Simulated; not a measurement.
# The vacancy V_Be in Be2C (Fm-3m) at charge +1, part 2 of 2

One charge state (+1) of a vacancy in Be2C (Fm-3m), run in a cell of 81 host atoms with 1 Be taken out.

Plane-wave PAW DFT, PBEsol and PBE0; relaxation and single points of a defect supercell at fixed charge in a uniform background.

So far: Starting point; Geometry, PBEsol.

In doubt: the hybrid run may have settled on a false gap or state (step 4), so the values of those runs are not to be relied on; a hybrid run on one k-point (steps 4, 5), which bears on gaps, levels and energies.

## Step 3: Levels and charges at this geometry

Level of this step: plane-wave PAW DFT, PBEsol; single point of a supercell at fixed charge in a uniform background.

Defect states can disperse in a cell of this size, so the energy is taken again at a 2×2×2 shifted mesh, on the relaxed structure. This run also reports how far each state near the gap is spread, and the spin density at the nuclei.

The sampling is now a 2×2×2 shifted mesh.

The input, qp1_M1.semi/input.yaml:

```yaml
crystal:
  checkpoint: "../qp1_M1.relax_smeared.run"
  host: checkpoint
total_charge: 1
basis:
  ecutwfc: 420
  xc_grid: 2
hamiltonian:
  xc: pbesol
kpoints:
  mp_grid: { grid: [2, 2, 2], shift: [0.5, 0.5, 0.5] }
magnetization:
  spin_polarized: true
  initial_magnetization: 1
  spin_locking: { lock_magnetization: hard }
scf:
  occupations: { method: fermi_dirac, width: 0.01 }
  max_iter: 60
output:
  forces: true
  charged_corrections:
    epsilon: 6.97
    static_epsilon: 14.34
    defect_position: [0.416667, 0.416667, 0.416667]
  eigenvalues: true
  eigenstates: { localisation: true }
  efg: {}
checkpoint:
  read: "../qp1_M1.relax_smeared.run"
  write: "../qp1_M1.semi.run"
  compress: false
  write_wavefunctions: false
  write_every: 100000
```

Started as:

```console
> dft run input.yaml --threads 32 --pin off --max-ram 131891MiB --backend cuda --events-out ev --progress --plain --runs-dir out
```

Numbers of over 12 decimals in the logs are rounded to 6 here.

The program printed:

```text
[...]
crystal.checkpoint: the structure is that of <dir>, a `relax` run, at its step 14: its result, under pbesol at a charge of 1 e; 80 atoms read, 0 with a starting moment; crystal.structure_sha256 for this input is
[...]
GPU FFT provider: cuFFT
GPU libraries: cuBLAS 13.8.1, cuFFT 12.4.0, cuSOLVER 12.3.2
[...]
Crystal: 80 atoms, lattice volume = 538.841 Å³
Basis set: ecut = 420 eV, 10489 PW (Γ), exchange–correlation on 128×128×128 points (8 copies of the dense FFT grid, shifted against one another)
Bands: 187, of which v1, the nominal top of the filled ones, is band 107 counted from 1 (106 counted from 0)
Symmetry: 1 space group operations
[...]
k-points: 4 of 8 (time reversal used)
[...]
Stability of the state it starts from, as read at its close in the collinear treatment: not read negative (Ritz values of 1 − χ₀K, real part plus size of imaginary part, from 0.66 to 1.2, by its mixing steps under no symmetry); [...]
Starting moments: Σ|m| = 1 μB on 80 of 80 sites; this step starts from the density that it was given
[...]
GPU buffer pool allocated for 262144 grid points (all kernels)
[...]
iter 1 solved again at ethr=2.60e-4 eV; its pass at ethr=3.10e-3 eV (dr2=5.54e-1 eV) is discarded
[...]
SCF iter   9: F=-11476.722551 eV  HF=-11476.722551 eV  |Δ(HF+E_count)|=   4.49e-9  Δρ=3.01e-7 (↑2.80e-7 ↓3.01e-7)  dr2=2.83e-9  dr2_m=7.65e-11  M=1.000 μB ∫|m|=1.053 μB  Hψ=2380
SCF 1 converged in 9 iterations: F = -11476.722551 eV  dr2 = 2.83e-9
[...]
SCF converged after 9 iterations
[...]
Magnetization: 1.0000 μB (107.0000 up, 106.0000 down)
Absolute magnetization: 1.0542 μB (∫|ρ↑−ρ↓|, with the PAW one-centre terms)
[...]
Per-site moments (μB) at R_I (Å): [(0.00216859, 0.735627), (0.000401236, 0.766361), (0.020354, 0.767887), [... 6 left out ...]
Free energy (F): -11476.722551 eV
[...]
Internal energy: -11476.719672 eV  (E = F + TS)
E sigma→0 (E₀):  -11476.721111 eV
Entropy (-TS):   -0.002879 eV (-0.036 meV/atom)
Fermi energy:    9.017171 (↑ 9.017171, ↓ 8.869480) eV
[...]
--- Forces (eV/Å), atoms counted from 1 ---
  atom   1  Be     0.20341952     0.01996181    -0.00670523
  atom   2  Be    -0.19988444    -0.08668046    -0.07030214
  [... 1 atom left out ...]
  atom   4  Be     0.20347674     0.10465246     0.11929015
  [... 2 atoms left out ...]
  [... 74 more lines of this table ...]
  max |Σ_I F_I| component: 4.78e-6 eV/Å
--- PAW observables at the nuclei: V_zz in 10²¹ V/m², potentials from the cell's mean, atoms counted from 1 ---
  [...]
--- Charged-cell corrections in eV (Makov–Payne, q = +1.000 e, ε = 6.970 of the electrons, 14.340 with the ions) ---
[...]
E_corr1          = +0.366642  (monopole, q²α_M/2εL)
  F Makov-Payne    = n/a  (the rows are of the electrons' constant alone; dft place-levels tells what screens the charge)
[...]
--- Band table (eV; the first three rows and the last of 8) ---
[...]
```

The job ended after 3.4 s (1 × NVIDIA GB200 with 32 threads of Arm Neoverse V2, shared host; peak memory 1.6 GiB; 41 s of CPU time).

The column dr2 measures how far the density is from self-consistency, as an energy; F and HF (Harris–Foulkes) agree once it is small.

Under PBEsol at a 2×2×2 shifted mesh the largest force component on this structure is 0.40 eV/Å, so it isn't at rest in these settings.

States next to the filling edge at the first k-point, on the run's own zero (eigenstates.tsv). The participation number counts the atoms that a state is spread over, of 80; bands count from 0.

```tsv
spin	band	energy (eV)	occupation	participation	largest share on	share
down	100	8.191	1.00	42.2	C44	0.04
down	101	8.216	1.00	43.7	C68	0.06
down	102	8.260	1.00	33.5	C41	0.10
down	103	8.433	1.00	44.3	C44	0.06
down	104	8.523	1.00	45.0	C68	0.06
down	105	8.723	1.00	48.7	C41	0.06
down	106	9.298	0.00	46.9	C44	0.03
down	107	9.382	0.00	46.3	C68	0.04
down	108	11.868	0.00	77.0	C80	0.02
down	109	11.888	0.00	77.2	C27	0.02
down	110	11.899	0.00	77.4	Be28	0.02
up	100	8.136	1.00	41.9	C44	0.05
up	101	8.165	1.00	44.1	C68	0.06
up	102	8.200	1.00	33.6	C41	0.10
up	103	8.391	1.00	44.6	C44	0.06
up	104	8.495	1.00	45.3	C68	0.06
up	105	8.661	1.00	49.4	C41	0.05
up	106	9.254	0.00	46.9	C44	0.03
up	107	9.353	0.00	46.2	C68	0.04
up	108	11.855	0.00	76.9	C80	0.02
up	109	11.876	0.00	77.3	Be4	0.02
up	110	11.885	0.00	77.4	Be28	0.02
```

The largest moments in the atoms' spheres: C41 0.03, C15 0.03, C33 0.03, C39 0.03, C50 0.03, C44 0.03 μB.

Isotropic hyperfine couplings from the contact spin densities (Fermi contact term with core polarisation, no dipolar part), the largest:

```tsv
atom	isotope	distance from the centre (Å)	contact spin density (e/Å³)	A (MHz)
C80	13C	5.59	0.0376	6.3
C33	13C	4.69	0.0339	5.7
C39	13C	4.69	0.0339	5.6
C15	13C	4.69	0.0337	5.6
C30	13C	4.69	0.0326	5.4
C6	13C	4.69	0.0326	5.4
C12	13C	4.69	0.0325	5.4
C27	13C	3.57	0.0299	5.0
C41	13C	1.97	0.0296	4.9
C62	13C	3.57	0.0291	4.8
```

## Step 4: Relaxation, PBE0

A change of functional changes the forces, most of all where a carrier localises, so the structure is relaxed again under PBE0.

The sampling is now the zone centre alone.

The input, qp1_M1.hrelax/input.yaml:

```yaml
crystal:
  checkpoint: "../qp1_M1.relax_smeared.run"
  host: checkpoint
total_charge: 1
basis:
  ecutwfc: 420
  xc_grid: 2
hamiltonian:
  xc: pbe0
kpoints:
  mp_grid: { grid: [1, 1, 1] }
magnetization:
  spin_polarized: true
  initial_magnetization: 1
  spin_locking: { lock_magnetization: hard }
scf:
  occupations: { method: fermi_dirac, width: 0.01 }
  max_iter: 60
output:
  forces: true
  charged_corrections:
    epsilon: 6.97
    static_epsilon: 14.34
    defect_position: [0.416667, 0.416667, 0.416667]
relax:
  f_tol: 0.03
  max_steps: 40
  escape_saddle: false
checkpoint:
  read: "../qp1_M1.relax_smeared.run"
  write: "../qp1_M1.hrelax.run"
  compress: false
  write_wavefunctions: true
  write_every: 100000
```

The program printed:

```text
[...]
Warning: checkpoint.read: hamiltonian.xc differs: saved pbesol, current pbe0; the SCF iterates under this deck's functional from the saved state
[...]
GPU FFT provider: cuFFT
GPU libraries: cuBLAS 13.8.1, cuFFT 12.4.0, cuSOLVER 12.3.2
[...]
Crystal: 80 atoms, lattice volume = 538.841 Å³
Basis set: ecut = 420 eV, 10489 PW (Γ), exchange–correlation on 128×128×128 points (8 copies of the dense FFT grid, shifted against one another)
Bands: 187, of which v1, the nominal top of the filled ones, is band 107 counted from 1 (106 counted from 0)
Symmetry: 1 space group operations
[...]
k-points: 1
[...]
GPU buffer pool allocated for 262144 grid points (all kernels)
[...]
SCF iter   9: F=-11708.269676 eV  HF=-11708.269676 eV  |Δ(HF+E_count)|=   2.63e-7  Δρ=1.47e-6 (↑1.33e-6 ↓1.47e-6)  dr2=6.14e-8  dr2_m=4.08e-9  M=1.000 μB ∫|m|=1.176 μB  Hψ=630
[...]
atom   1  Be    -0.00518205     0.00461073     0.00581544
  atom   2  Be     0.00787445    -0.00101498    -0.00213094
  [... 1 atom left out ...]
  atom   4  Be    -0.00768016    -0.00318010     0.01391974
  [... 2 atoms left out ...]
  [... 74 more lines of this table ...]
  max |Σ_I F_I| component: 1.85e-5 eV/Å
--- Charged-cell corrections in eV (Makov–Payne, q = +1.000 e, ε = 14.340) ---
[...]
E_corr1          = +0.178207  (monopole, q²α_M/2εL)
[...]
--- Band table (eV) ---
[...]
guard bands above this table: 17 of the run's 187 bands. The solve was not asked for them (output.publish_guard_bands: true or output.eigenvalues: true publishes all)
--- Relaxed structure (2 steps of the walk, 2 accepted, 0 SCFs on fresh bases) ---
  F+E_penalty+E_count = -11721.26928351 eV   max|allowed force component| = 2.130e-2 eV/Å
  atoms:
    - { symbol: Be, position: [0.250114, 0.248141, 0.248929] }
    - { symbol: Be, position: [0.082143, 0.083685, 0.084924] }
    [... 1 atom left out ...]
    - { symbol: Be, position: [0.262174, 0.261436, 0.570850] }
    [... 2 atoms left out ...]
  [... 74 more lines of this table ...]
[key lines of the parts left out:]
Magnetization: 1.0000 μB (107.0000 up, 106.0000 down)
Free energy (F): -11721.269284 eV
Fermi energy:    9.292282 (↑ 9.284460, ↓ 9.301110) eV
```

Wall time 6.9 s (1 × NVIDIA GB200 with 32 threads); peak memory 1.6 GiB.

No atom moved by 0.005 Å in the relaxation.

The largest force component ends at 0.0213 eV/Å, within the tolerance of 0.03 eV/Å. The energy fell by 0.00 eV.

The atoms nearest to the centre after the run:

```tsv
atom	distance (Å)
Be13	1.957
C68	1.960
C50	1.964
C41	1.967
C44	1.972
Be37	1.984
Be31	1.988
Be10	1.997
Be4	2.000
Be28	2.023
```

## Step 5: Single point

This run also reports how far each state near the gap is spread, and the spin density at the nuclei.

The input, qp1_M1.hyb/input.yaml:

```yaml
crystal:
  checkpoint: "../qp1_M1.hrelax.run"
  host: checkpoint
total_charge: 1
basis:
  ecutwfc: 420
  xc_grid: 2
hamiltonian:
  xc: pbe0
kpoints:
  mp_grid: { grid: [1, 1, 1] }
magnetization:
  spin_polarized: true
  initial_magnetization: 1
  spin_locking: { lock_magnetization: hard }
scf:
  occupations: { method: fermi_dirac, width: 0.01 }
  max_iter: 60
output:
  forces: true
  charged_corrections:
    epsilon: 6.97
    static_epsilon: 14.34
    defect_position: [0.416667, 0.416667, 0.416667]
  eigenvalues: true
  eigenstates: { localisation: true }
  efg: {}
checkpoint:
  read: "../qp1_M1.hrelax.run"
  write: "../qp1_M1.hyb.run"
  compress: false
  write_wavefunctions: false
  write_every: 100000
```

The program printed:

```text
[...]
GPU FFT provider: cuFFT
GPU libraries: cuBLAS 13.8.1, cuFFT 12.4.0, cuSOLVER 12.3.2
[...]
Crystal: 80 atoms, lattice volume = 538.841 Å³
Basis set: ecut = 420 eV, 10489 PW (Γ), exchange–correlation on 128×128×128 points (8 copies of the dense FFT grid, shifted against one another)
Bands: 187, of which v1, the nominal top of the filled ones, is band 107 counted from 1 (106 counted from 0)
Symmetry: 1 space group operations
[...]
k-points: 1
[...]
GPU buffer pool allocated for 262144 grid points (all kernels)
[...]
Frozen-core exchange: fock
[...]
SCF iter   2: F=-11721.269284 eV  HF=-11721.269284 eV  |Δ(HF+E_count)|=   5.32e-9  Δρ=1.38e-6 (↑1.38e-6 ↓8.14e-7)  dr2=5.58e-9  dr2_m=4.37e-9  M=1.000 μB ∫|m|=1.314 μB  Hψ=689
SCF 1 converged in 2 iterations: F = -11721.269284 eV  dr2 = 5.58e-9
[...]
hybrid outer 1: dexx = +9.314e-9 eV, tail = 2.07e-8 eV
[...]
SCF 2 converged in 7 iterations: F = -11721.269284 eV  dr2 = 3.19e-10
[...]
Magnetization: 1.0000 μB (107.0000 up, 106.0000 down)
Absolute magnetization: 1.3162 μB (∫|ρ↑−ρ↓|, with the PAW one-centre terms)
[...]
Per-site moments (μB) at R_I (Å): [(-0.000113038, 0.735611), (-0.000841713, 0.766306), (0.026284, 0.767800), [... 6 left out ...]
Free energy (F): -11721.269284 eV
[...]
Internal energy: -11721.269284 eV  (E = F + TS)
E sigma→0 (E₀):  -11721.269284 eV
Fermi energy:    9.292284 (↑ 9.284462, ↓ 9.301111) eV
[...]
--- Forces (eV/Å), atoms counted from 1 ---
  atom   1  Be    -0.00524603     0.00474854     0.00594248
  atom   2  Be     0.00787593    -0.00110223    -0.00220306
  [... 1 atom left out ...]
  atom   4  Be    -0.00767905    -0.00308022     0.01401693
  [... 2 atoms left out ...]
  [... 74 more lines of this table ...]
  max |Σ_I F_I| component: 1.59e-5 eV/Å
[...]
E_corr1          = +0.366642  (monopole, q²α_M/2εL)
[...]
--- Band table (eV) ---
[...]
```

The job ended after 7.1 s (1 × NVIDIA GB200 with 32 threads; peak memory 2.2 GiB).

Under PBE0 at the zone centre alone, the highest filled state is spin down, spread over 45 of 80 atoms, and the lowest empty one, 1.18 eV above it, is spin up, spread over 44 of 80 atoms.

The largest moments in the atoms' spheres: C6 0.03, C30 0.03, C12 0.03, C33 0.03, C74 0.03, C62 0.03 μB.

Isotropic hyperfine couplings from the contact spin densities (Fermi contact term with core polarisation, no dipolar part), the largest:

```tsv
atom	isotope	distance from the centre (Å)	contact spin density (e/Å³)	A (MHz)
C30	13C	4.69	0.0361	6.0
C68	13C	1.96	0.0354	5.9
C6	13C	4.69	0.0353	5.9
C50	13C	1.96	0.0351	5.9
C12	13C	4.69	0.0345	5.7
```

## Step 6: Summary of results

```yaml
charge: +1
total_moment: 1.00 μB, locked in the input
energy_gained_in_the_first_finished_relaxation_of_this_state_as_set_up: 4.72 eV, from the randomly displaced start
largest_displacement_from_the_ideal_sites_pbe0: 0.20 Å, counted against the far atoms
atoms_nearest_to_the_centre_pbe0: Be 1.96, C 1.96, C 1.96, C 1.97, C 1.97, Be 1.98, Be 1.99, Be 2.00, Be 2.00, Be 2.02 Å
states_at_the_filling_edge_pbesol_2x2x2_shifted_mesh: filled in part
largest_moment_in_an_atom_s_sphere_pbesol_2x2x2_shifted_mesh: 0.03 μB on C41, 2.0 Å from the centre
highest_filled_state_at_the_first_k_point_pbe0_zone_centre_alone: spin down, spread over 45 of 80 atoms
lowest_empty_state_at_the_first_k_point_pbe0_zone_centre_alone: 1.18 eV above it, spin up, spread over 44 of 80 atoms
largest_moment_in_an_atom_s_sphere_pbe0_zone_centre_alone: 0.03 μB on C6, 4.7 Å from the centre; 7 or more others come within a tenth of that
```

At charge +1 the cell relaxes by 4.72 eV from its start (a figure that depends in part on that start) in its first finished relaxation; after the last one (PBE0) atoms stand up to 0.20 Å from the ideal sites; at the first k-point (PBE0, zone centre alone) the highest filled state is spread over 45 of 80 atoms and the lowest empty one lies 1.18 eV above it. The energy fell by 4.725 eV from the randomly displaced start; against the sites as typed, Be13 ends farthest off, by 0.20 Å, once the mean shift is taken out. Under PBEsol at a 2×2×2 shifted mesh the largest force component on this structure is 0.40 eV/Å, so it isn't at rest in these settings. Under PBEsol at a 2×2×2 shifted mesh, some levels at the filling edge are filled in part, under a smearing of 0.01 eV. Under PBEsol the spin or a carrier reads as spread out; as far as it is, those hyperfine couplings shrink as the cell grows and aren't those of a centre alone. Under PBE0 the spin or a carrier reads as spread out; as far as it is, those hyperfine couplings shrink as the cell grows and aren't those of a centre alone. Fixed occupations did not converge here, and a width of 0.01 eV did. What this leaves open (PBE0 results): sampling at the zone centre alone can move energies of charged and open-shell states by tenths of an eV or more in cells of this size.

[Logs are printed without paths, hosts, clocks, repeated set-up lines and the standing remarks that a program may print on its own settings, such as how far it seeks lower states.]

[Hosts, paths, dates, database ids (printed as entryN), source tags and the programs' standing remarks are cut or masked in the printed files.]

[A defect's name tells the site on which it was built; relaxed atoms can leave that site.]

[For some hosts the program warned that the k-mesh of the response run may be too coarse for force constants and the static dielectric constant; such warnings are not shown here.]
